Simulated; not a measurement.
Consider EuNi5As3, space group Cmcm.

```cif
data_structure
_symmetry_space_group_name_H-M 'P 1'
_symmetry_Int_Tables_number 1
_cell_length_a 6.3285
_cell_length_b 6.3285
_cell_length_c 11.7534
_cell_angle_alpha 90.000
_cell_angle_beta 90.000
_cell_angle_gamma 145.877
_cell_volume 264.07
loop_
_atom_site_label
_atom_site_type_symbol
_atom_site_fract_x
_atom_site_fract_y
_atom_site_fract_z
_atom_site_occupancy
Eu1 Eu 0.66326 0.33674 0.75000 1
Eu2 Eu 0.33674 0.66326 0.25000 1
Ni3 Ni 0.69345 0.30655 0.43348 1
Ni4 Ni 0.30655 0.69345 0.93348 1
Ni5 Ni 0.50000 0.50000 0.50000 1
Ni6 Ni 0.50000 0.50000 0.00000 1
Ni7 Ni 0.04896 0.95104 0.14446 1
Ni8 Ni 0.95104 0.04896 0.85554 1
Ni9 Ni 0.95104 0.04896 0.64446 1
Ni10 Ni 0.69345 0.30655 0.06652 1
Ni11 Ni 0.30655 0.69345 0.56652 1
Ni12 Ni 0.04896 0.95104 0.35554 1
As13 As 0.12109 0.87891 0.95716 1
As14 As 0.61503 0.38497 0.25000 1
As15 As 0.12109 0.87891 0.54284 1
As16 As 0.87891 0.12109 0.45716 1
As17 As 0.38497 0.61503 0.75000 1
As18 As 0.87891 0.12109 0.04284 1
```

Computed with an electronic-structure code: PBEsol with U = 6 eV on Eu f; plane-wave spin-polarised DFT, collinear, default PAW files, exchange couplings from one run's states. Settings: cutoff 420 eV, 10×10×4 k-mesh, Fermi-Dirac occupations, smearing width 0.1 eV, search for lower states off, 14×14×4 mesh for the sums, bands up to c456, starting moments on Eu, summing to 0 μB. Functional: PBEsol with U = 6 eV on Eu f. Couplings at constrained moments. Couplings of f moments are uncertain: rigid ones can be several times the constrained ones, and both can miss. The cell is a computed entry of a database, at its computed volume; whether it is the phase that this substance takes at low temperature was not checked, so the results belong to this structure alone. The program's own search for lower states was off in the run that this rests on.

Adiabatic magnons with no anisotropy gap and no damping.

Question: Predict the magnon branches.

Without anisotropy a common turn of all spins costs nothing, so the lowest branch starts at zero at Γ. The highest branch reaches 2.78 meV on this path, between (0 0 1/2) and (1/2 1/2 1/2). No branch goes negative on this path.

Magnon branches along the path, in meV:

```
          point  branch 1  branch 2
              Γ       0.0       0.0
0.45 of the way       1.5       1.5
      (1/2 0 0)       2.7       2.7
0.45 of the way       1.6       1.6
    (1/2 1/2 0)       0.2       0.2
0.45 of the way       2.6       2.6
              Γ       0.0       0.0
0.55 of the way       0.1       0.1
      (0 0 1/2)       0.2       0.2
0.45 of the way       2.8       2.8
  (1/2 1/2 1/2)       0.2       0.2
0.45 of the way       1.3       1.3
      (0 1/2 0)       2.7       2.7
```

The magnon branches as a text plot (rows in meV; labels by their first letter):

```
    2.7 |       **              *               *               *
    2.6 |      *               *                 **
    2.5 |         *              **            *               *
    2.4 |     *
    2.3 |                                                     *
    2.1 |                    **                    *
    2.0 |
    1.9 |          *               *         **
    1.8 |    *
    1.7 |           *                                        *
    1.6 |                   *                       *
    1.4 |   *
    1.3 |                                                   *
    1.2 |
    1.1 |  *                        **      *
    1.0 |            *     *                         **    *
    0.9 |
    0.8 |
    0.6 |             *
    0.5 |
    0.4 | *            * **           *    *           *  *
    0.3 |                                               **
    0.2 |*              *                **
    0.1 |                              **
         Γ      ^       ^              Γ ^              ^       ^
```

The run (SCF, exchange couplings and bands, from a saved state, PBEsol+U, spin-polarised, EuNi5As3, 18 atoms, k-mesh 10×10×4, cutoff 420 eV) took 11 min on 1 × NVIDIA GB200 with 32 threads of Arm Neoverse V2, shared host. The earlier runs whose files it reads are not counted.

[Logs and program files are shortened in this print: banners, set-up blocks, solver, clock and traceback lines can be left out without a mark of their own.]

[Logs are printed without paths, hosts, clocks, repeated set-up lines and the standing remarks that a program may print on its own settings, such as how far it seeks lower states.]

[Hosts, paths, dates, database ids (printed as entryN), source tags and the programs' standing remarks are cut or masked in the printed files.]

[Where a cell is said to come from a database of computed structures, the database is the Materials Project.]
